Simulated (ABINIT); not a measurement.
# How the form of the self-energy moves the gap of CaS (Oldhamite), part 2 of 2

Aim: compare treatments of exchange, screening and correlation for the gap of CaS (Oldhamite).

ABINIT 10.8.3; PBE and many-body steps on it, plane waves. Known limits of the many-body steps: not at the basis limit.

So far. Step 5 (G0W0, Hybertsen-Louie plasmon pole): Against G0W0 in ABINIT (6×6×6 mesh, 199 bands, screening to 228.6 eV, Godby-Needs plasmon pole), the gap moves by +0.051 eV. Step 6 (G0W0, von der Linden-Horsch plasmon pole): Against G0W0 in ABINIT (6×6×6 mesh, 199 bands, screening to 228.6 eV, Godby-Needs plasmon pole), the gap moves by +0.166 eV.

The database entry behind the starting cell differs from later determinations by our own check (0.1 to 0.3 % short, probably kX units), so it need not match the best structure at ambient conditions.

**7. G0W0, Engel-Farid plasmon pole**

Level of this step: G0W0 on PBE, plane waves, norm-conserving pseudopotentials (ABINIT).

Contents of run.abi:

```
acell 3*1.0 Angstrom
rprim 
  -0.000000000000 2.843000000000 2.843000000000
  2.843000000000 -0.000000000000 2.843000000000
  2.843000000000 2.843000000000 -0.000000000000
ntypat 2
znucl 20 16
natom 2
typat 1 2
xred 
  0.000000000000 0.000000000000 0.000000000000
  0.500000000000 0.500000000000 0.500000000000
pp_dirpath "pseudos"
pseudos "Ca.upf, S.upf"
ecut 28
ngkpt 6 6 6
nshiftk 1
shiftk 0 0 0
kptopt 1
chksymbreak 0
istwfk *1
occopt 1
irdwfk 1
optdriver 4
nband 199
gwcalctyp 0
ecutsigx 28
symsigma 1
nkptgw 2
kptgw 
  0.0000000000 0.0000000000 0.0000000000
  0.5000000000 0.5000000000 0.0000000000
bdgw 
  6 11
  7 10
ecuteps 8.4
irdscr 1
ppmodel 4
indata_prefix "in"
outdata_prefix "out"
tmpdata_prefix "tmp"
```

The run is started by

```sh
$ OMP_NUM_THREADS=1 mpirun -n 4 abinit run.abi > log
```

What it wrote:

```text
.Version 10.8.3 of ABINIT. v10.8.2 released Aug 2026.

 Symmetries : space group Fm -3 m (#225); Bravais cF (face-center cubic)
[... echo of the input left out ...]
== DATASET  1 ==================================================================
-   mpi_nproc: 4, omp_nthreads: 1 (-1 if OMP is not activated)

--- !DatasetInfo
iteration_state: {dtset: 1, }
dimensions: {natom: 2, nkpt: 16, mband: 199, nsppol: 1, nspinor: 1, nspden: 1, mpw: 2210, }
cutoff_energies: {ecut:  28.0, pawecutdg:  -1.0, }
[...]
Band     E0 <VxcDFT>   SigX SigC(E0)      Z dSigC/dE  Sig(E)    E-E0       E
[...]
9   6.569 -10.205  -5.492  -3.995   0.830  -0.205  -9.609   0.596   7.166
       10   9.816 -15.060  -8.148  -4.927   0.808  -0.237 -13.455   1.604  11.420

== END DATASET(S) ==============================================================
================================================================================

 -outvars: echo values of variables after computation  --------
           etotal      0.0000000000E+00
            nband         199
             nkpt          16
          spgroup         225
 [... the other variables as echoed above ...]

 Calculation completed.
```

Run time: 25 s. Hardware: 4 MPI ranks of Arm Neoverse V1, shared host; peak memory 1.7 GiB; 1.7 min of CPU time.

This step gave:

* G0W0 gap on the points computed: 4.415 eV
* starting gap on the mesh: 2.353 eV
* k of the valence top: 0, 0, 0
* k of the conduction bottom: 0.5, 0.5, 0
* least direct G0W0 gap on the computed points: 5.308 eV

Against G0W0 in ABINIT (6×6×6 mesh, 199 bands, screening to 228.6 eV, Godby-Needs plasmon pole), the gap moves by +0.130 eV.

**8. One-shot Hartree-Fock**

This step: one-shot Hartree-Fock on PBE, plane waves, norm-conserving pseudopotentials.

Changes to run.abi since step 7:

```diff
@@ -24,4 +24,4 @@
 optdriver 4
-nband 199
-gwcalctyp 0
+nband 12
+gwcalctyp 5
 ecutsigx 28
@@ -35,5 +35,4 @@
   7 10
-ecuteps 8.4
-irdscr 1
-ppmodel 4
+ixc_sigma 40
+fftgw 31
 indata_prefix "in"
```

What it wrote:

```text
.Version 10.8.3 of ABINIT. v10.8.2 released Aug 2026.

 Symmetries : space group Fm -3 m (#225); Bravais cF (face-center cubic)
[... echo of the input left out ...]
== DATASET  1 ==================================================================
-   mpi_nproc: 4, omp_nthreads: 1 (-1 if OMP is not activated)

--- !DatasetInfo
iteration_state: {dtset: 1, }
dimensions: {natom: 2, nkpt: 16, mband: 12, nsppol: 1, nspinor: 1, nspden: 1, mpw: 2210, }
cutoff_energies: {ecut:  28.0, pawecutdg:  -1.0, }
[...]
Band     E0 <VxcDFT>   SigX SigC(E0)      Z dSigC/dE  Sig(E)    E-E0       E
[...]
9   6.569 -10.205  -5.492   0.000   1.000   0.000  -5.492   4.713  11.282
       10   9.816 -15.060  -8.148   0.000   1.000   0.000  -8.148   6.912  16.728

== END DATASET(S) ==============================================================
================================================================================

 -outvars: echo values of variables after computation  --------
           etotal      0.0000000000E+00
            nband          12
             nkpt          16
          spgroup         225
 [... the other variables as echoed above ...]

 Calculation completed.
```

Elapsed: 3 s, on 4 MPI ranks; peak memory 0.2 GiB.

Numbers from this step:

| Property | Result |
| --- | --- |
| quasiparticle gap on the points computed | 10.11 eV |
| starting gap on the mesh | 2.353 eV |
| k of the valence top | 0, 0, 0 |
| k of the conduction bottom | 0.5, 0.5, 0 |
| least direct quasiparticle gap on the computed points | 11.30 eV |

Against G0W0 in ABINIT (6×6×6 mesh, 199 bands, screening to 228.6 eV, Godby-Needs plasmon pole), the gap moves by +5.825 eV.

**9. Screening, 6×6×6 mesh, 199 bands, screening to 228.6 eV**

This step: RPA screening on PBE, plane waves, norm-conserving pseudopotentials.

Changes to run.abi since step 8:

```diff
@@ -23,16 +23,14 @@
 irdwfk 1
-optdriver 4
-nband 12
-gwcalctyp 5
-ecutsigx 28
-symsigma 1
-nkptgw 2
-kptgw 
-  0.0000000000 0.0000000000 0.0000000000
-  0.5000000000 0.5000000000 0.0000000000
-bdgw 
-  6 11
-  7 10
-ixc_sigma 40
-fftgw 31
+optdriver 3
+nband 199
+ecuteps 8.4
+inclvkb 2
+awtr 1
+symchi 1
+gwcalctyp 2
+nfreqre 16
+freqremax 40 eV
+nfreqim 8
+spmeth 1
+nomegasf 120
 indata_prefix "in"
```

What it wrote:

```text
.Version 10.8.3 of ABINIT. v10.8.2 released Aug 2026.

 Symmetries : space group Fm -3 m (#225); Bravais cF (face-center cubic)
[... echo of the input left out ...]
== DATASET  1 ==================================================================
-   mpi_nproc: 4, omp_nthreads: 1 (-1 if OMP is not activated)

--- !DatasetInfo
iteration_state: {dtset: 1, }
dimensions: {natom: 2, nkpt: 16, mband: 199, nsppol: 1, nspinor: 1, nspden: 1, mpw: 2210, }
cutoff_energies: {ecut:  28.0, pawecutdg:  -1.0, }
electrons: {nelect:   1.60000000E+01, charge:   0.00000000E+00, occopt:   1.00000000E+00, tsmear:   1.00000000E-02, }

 SCREENING: Calculation of the susceptibility and dielectric matrices

 Based on a program developped by R.W. Godby, V. Olevano, G. Onida, and L. Reining.
 Incorporated in ABINIT by V. Olevano, G.-M. Rignanese, and M. Torrent.
.Using double precision arithmetic ; gwpc =  8

[... cell and pseudopotentials left out ...]
--------------------------------------------------------------------------------

 ==== K-mesh for the wavefunctions ====
 Number of points in the irreducible wedge :    16
[... list of points left out ...]
 Together with 48 symmetry operations and time-reversal symmetry
 yields   216 points in the full Brillouin Zone.

 ==== Q-mesh for the screening function ====
 Number of points in the irreducible wedge :    16
[... list of points left out ...]
 Together with 48 symmetry operations and time-reversal symmetry
 yields   216 points in the full Brillouin Zone.

 setmesh: FFT mesh size selected  =    27x   27x   27
          total number of points  =        19683

 vcoul_init : cutoff-mode = AUXILIARY_FUNCTION
 q-points for optical limit:   1
     1)      0.000010    0.000020    0.000030

- screening: taking advantage of time-reversal symmetry
- Maximum band index for partially occupied states nbvw = 8
- Remaining bands to be divided among processors   nbcw = 191
- Number of bands treated by each node ~47

 Number of electrons calculated from density =   16.0000; Expected =   16.0000
 average of density, n =  0.051590
 r_s =    1.6664
 omega_plasma =   21.9097 [eV]

 calculating chi0 at frequencies [eV] :
  1    0.000000E+00    0.000000E+00
  2    2.666667E+00    0.000000E+00
  3    5.333333E+00    0.000000E+00
[...]
23    0.000000E+00    5.580027E+01
 24    0.000000E+00    7.856738E+01

--------------------------------------------------------------------------------
  q-point number  1        q = ( 0.000000, 0.000000, 0.000000) [r.l.u.]
--------------------------------------------------------------------------------
[... chi0 elements left out ...]
  [... further frequencies ...]

 No. of calculated frequencies >  15, stop printing
 For q-point:  0.000010 0.000020 0.000030
  dielectric constant =   4.8040
  dielectric constant without local fields =   5.6633

  Average fulfillment of the sum rule on Im[epsilon] for q-point    1 :     82.77  [%]
[... wings left out ...]
  q-point number  2        q = ( 0.166667, 0.000000, 0.000000) [r.l.u.]
--------------------------------------------------------------------------------
[... chi0 elements left out ...]
  [... further frequencies ...]

 No. of calculated frequencies >  15, stop printing
  Average fulfillment of the sum rule on Im[epsilon] for q-point    2 :     85.94  [%]

 [... 14 further q-points ...]
```

The job ended after 14 min (4 MPI ranks; peak memory 2.2 GiB).

This step gave:

```
ε∞ with local fields, on this mesh, along the program's q direction : 4.804
the same without local fields                                       : 5.663
plasma frequency                                                    : 21.91 eV
plane waves in the screening matrix                                 : 339
```

**10. G0W0, contour deformation**

This step: G0W0 on PBE, plane waves, norm-conserving pseudopotentials.

Changes to run.abi since step 9:

```diff
@@ -23,14 +23,16 @@
 irdwfk 1
-optdriver 3
+optdriver 4
 nband 199
+gwcalctyp 2
+ecutsigx 28
+symsigma 1
+nkptgw 2
+kptgw 
+  0.0000000000 0.0000000000 0.0000000000
+  0.5000000000 0.5000000000 0.0000000000
+bdgw 
+  6 11
+  7 10
 ecuteps 8.4
-inclvkb 2
-awtr 1
-symchi 1
-gwcalctyp 2
-nfreqre 16
-freqremax 40 eV
-nfreqim 8
-spmeth 1
-nomegasf 120
+irdscr 1
 indata_prefix "in"
```

What it wrote:

```text
.Version 10.8.3 of ABINIT. v10.8.2 released Aug 2026.

 Symmetries : space group Fm -3 m (#225); Bravais cF (face-center cubic)
[... echo of the input left out ...]
== DATASET  1 ==================================================================
-   mpi_nproc: 4, omp_nthreads: 1 (-1 if OMP is not activated)

--- !DatasetInfo
iteration_state: {dtset: 1, }
dimensions: {natom: 2, nkpt: 16, mband: 199, nsppol: 1, nspinor: 1, nspden: 1, mpw: 2210, }
cutoff_energies: {ecut:  28.0, pawecutdg:  -1.0, }
[...]
Band     E0 <VxcDFT>   SigX SigC(E0)      Z dSigC/dE  Sig(E)    E-E0       E
[...]
10   9.816 -15.060  -8.148  -4.728   0.764  -0.309 -13.392   1.668  11.484
       10   0.000   0.000   0.000  -0.000   0.000   0.000  -0.000  -0.000  -0.000

== END DATASET(S) ==============================================================
================================================================================

 -outvars: echo values of variables after computation  --------
           etotal      0.0000000000E+00
            nband         199
             nkpt          16
          spgroup         225
 [... the other variables as echoed above ...]

 Calculation completed.
```

It took 35 s on 4 MPI ranks; peak memory 2.8 GiB.

This step gave:

| Item | Value |
| --- | --- |
| G0W0 gap on the points computed | 4.263 eV |
| starting gap on the mesh | 2.353 eV |
| k of the valence top | 0, 0, 0 |
| k of the conduction bottom | 0.5, 0.5, 0 |
| least direct G0W0 gap on the computed points | 5.134 eV |

Against G0W0 in ABINIT (6×6×6 mesh, 199 bands, screening to 228.6 eV, Godby-Needs plasmon pole), the gap moves by −0.022 eV.

**11. Screening, 6×6×6 mesh, 199 bands, screening to 228.6 eV**

This step: RPA screening on PBE, plane waves, norm-conserving pseudopotentials.

Changes to run.abi since step 10:

```diff
@@ -23,16 +23,11 @@
 irdwfk 1
-optdriver 4
+optdriver 3
 nband 199
-gwcalctyp 2
-ecutsigx 28
-symsigma 1
-nkptgw 2
-kptgw 
-  0.0000000000 0.0000000000 0.0000000000
-  0.5000000000 0.5000000000 0.0000000000
-bdgw 
-  6 11
-  7 10
 ecuteps 8.4
-irdscr 1
+inclvkb 2
+awtr 1
+symchi 1
+gwcalctyp 1
+nfreqre 0
+nfreqim 16
 indata_prefix "in"
```

What it wrote:

```text
.Version 10.8.3 of ABINIT. v10.8.2 released Aug 2026.

 Symmetries : space group Fm -3 m (#225); Bravais cF (face-center cubic)
[... echo of the input left out ...]
== DATASET  1 ==================================================================
-   mpi_nproc: 4, omp_nthreads: 1 (-1 if OMP is not activated)

--- !DatasetInfo
iteration_state: {dtset: 1, }
dimensions: {natom: 2, nkpt: 16, mband: 199, nsppol: 1, nspinor: 1, nspden: 1, mpw: 2210, }
cutoff_energies: {ecut:  28.0, pawecutdg:  -1.0, }
[...]
No. of calculated frequencies >  15, stop printing
 For q-point:  0.000010 0.000020 0.000030
  dielectric constant =   4.7054
  dielectric constant without local fields =   5.5360

  Average fulfillment of the sum rule on Im[epsilon] for q-point    1 :     82.76  [%]
[... wings left out ...]
  q-point number  2        q = ( 0.166667, 0.000000, 0.000000) [r.l.u.]
--------------------------------------------------------------------------------
[... chi0 elements left out ...]
  [... further frequencies ...]

 No. of calculated frequencies >  15, stop printing
  Average fulfillment of the sum rule on Im[epsilon] for q-point    2 :     85.94  [%]

 [... 14 further q-points ...]
```

Wall time 26 min (4 MPI ranks); peak memory 1.8 GiB; 1.8 h of CPU time.

Numbers from this step:

| Quantity | Value |
| --- | --- |
| ε∞ with local fields, on this mesh, along the program's q direction | 4.705 |
| the same without local fields | 5.536 |
| plasma frequency | 21.91 eV |
| plane waves in the screening matrix | 339 |

**12. G0W0, analytic continuation**

This step: G0W0 on PBE, plane waves, norm-conserving pseudopotentials.

Changes to run.abi since step 11:

```diff
@@ -23,11 +23,18 @@
 irdwfk 1
-optdriver 3
+optdriver 4
 nband 199
+gwcalctyp 1
+ecutsigx 28
+symsigma 1
+nkptgw 2
+kptgw 
+  0.0000000000 0.0000000000 0.0000000000
+  0.5000000000 0.5000000000 0.0000000000
+bdgw 
+  6 11
+  7 10
 ecuteps 8.4
-inclvkb 2
-awtr 1
-symchi 1
-gwcalctyp 1
-nfreqre 0
-nfreqim 16
+irdscr 1
+nomegasi 12
+omegasimax 25 eV
 indata_prefix "in"
```

What it wrote:

```text
.Version 10.8.3 of ABINIT. v10.8.2 released Aug 2026.

 Symmetries : space group Fm -3 m (#225); Bravais cF (face-center cubic)
[... echo of the input left out ...]
== DATASET  1 ==================================================================
-   mpi_nproc: 4, omp_nthreads: 1 (-1 if OMP is not activated)

--- !DatasetInfo
iteration_state: {dtset: 1, }
dimensions: {natom: 2, nkpt: 16, mband: 199, nsppol: 1, nspinor: 1, nspden: 1, mpw: 2210, }
cutoff_energies: {ecut:  28.0, pawecutdg:  -1.0, }
[...]
Band     E0 <VxcDFT>   SigX SigC(E0)      Z dSigC/dE  Sig(E)    E-E0       E
[...]
10   4.424 -15.060  -8.148  -4.733   0.796  -0.256 -13.347   1.713   6.136
       10   0.000   0.000   0.000  -0.048  -0.014  -0.022  -0.073  -0.073  -0.073

== END DATASET(S) ==============================================================
================================================================================

 -outvars: echo values of variables after computation  --------
           etotal      0.0000000000E+00
            nband         199
             nkpt          16
          spgroup         225
 [... the other variables as echoed above ...]

 Calculation completed.
```

Wall time 46 s (4 MPI ranks); peak memory 2.5 GiB; 3.1 min of CPU time.

This step gave:

* G0W0 gap on the points computed: 4.293 eV
* starting gap on the mesh: 2.353 eV
* k of the valence top: 0, 0, 0
* k of the conduction bottom: 0.5, 0.5, 0
* least direct G0W0 gap on the computed points: 5.200 eV

Against G0W0 in ABINIT (6×6×6 mesh, 199 bands, screening to 228.6 eV, Godby-Needs plasmon pole), the gap moves by +0.008 eV.

**13. Side by side**

Times are wall times on 4 MPI ranks of Arm Neoverse V1, shared host, good to a factor of about two. A run's time includes the screening step that it read.

```csv
run,mesh,bands,screening cutoff (eV),DFT gap (eV),gap on the mesh (eV),direct (eV),ε∞ used,time
"G0W0, Godby-Needs plasmon pole",6×6×6,199,228.6,2.353,4.285,5.179,4.71,6.3 min
"G0W0, Hybertsen-Louie plasmon pole",6×6×6,199,228.6,2.353,4.336,5.237,4.71,6.3 min
"G0W0, von der Linden-Horsch plasmon pole",6×6×6,199,228.6,2.353,4.451,5.378,4.71,5.7 min
"G0W0, Engel-Farid plasmon pole",6×6×6,199,228.6,2.353,4.415,5.308,4.71,5.7 min
one-shot Hartree-Fock,6×6×6,-,-,2.353,10.110,11.301,-,3 s
"G0W0, contour deformation",6×6×6,199,228.6,2.353,4.263,5.134,4.80,14 min
"G0W0, analytic continuation",6×6×6,199,228.6,2.353,4.293,5.200,4.71,27 min
```

**14. Outcome**

| Quantity | Value |
| --- | --- |
| G0W0, Godby-Needs plasmon pole | 4.285 eV |
| G0W0, Hybertsen-Louie plasmon pole | 4.336 eV |
| G0W0, von der Linden-Horsch plasmon pole | 4.451 eV |
| G0W0, Engel-Farid plasmon pole | 4.415 eV |
| one-shot Hartree-Fock | 10.110 eV |
| G0W0, contour deformation | 4.263 eV |
| G0W0, analytic continuation | 4.293 eV |
| known limits | not at the basis limit |

In words: G0W0, Hybertsen-Louie plasmon pole: +0.051 eV against G0W0, Godby-Needs plasmon pole. G0W0, von der Linden-Horsch plasmon pole: +0.166 eV against G0W0, Godby-Needs plasmon pole. G0W0, Engel-Farid plasmon pole: +0.130 eV against G0W0, Godby-Needs plasmon pole. One-shot Hartree-Fock: +5.825 eV against G0W0, Godby-Needs plasmon pole. G0W0, contour deformation: −0.022 eV against G0W0, Godby-Needs plasmon pole. G0W0, analytic continuation: +0.008 eV against G0W0, Godby-Needs plasmon pole. Bare exchange alone opens the gap to 10.11 eV; against G0W0, correlation takes back 5.82 eV. Bands and cutoff are finite, so the gap is not at the basis limit. The miss can reach some tenths of an eV and take either sign; the mesh is an error of its own. In the G0W0 runs levels were corrected at 2 k points alone, so a gap called «on the mesh» is the least over those, and an edge elsewhere would be missed.

[Paths, hosts, dates, memory and timing lines, banners, echoed tables and standing remarks are left out of the program output.]

[Logs are printed without paths, hosts, clocks, repeated set-up lines and the standing remarks that a program may print on its own settings, such as how far it seeks lower states.]

[Runs of the session that timed out or met a known fault of the program may be left out.]

[Hosts, paths, dates, database ids (printed as entryN), source tags and the programs' standing remarks are cut or masked in the printed files.]

[G0W0 gaps are taken among the corrected bands and points alone; a level outside them can change the order at an edge.]

[Where the unnamed code stands beside ABINIT at settings called matched, ABINIT's density can come from a denser mesh and the files from another edition; pairs whose starting gaps differed by over 0.03 eV were left out, so agreement reads better than it is.]
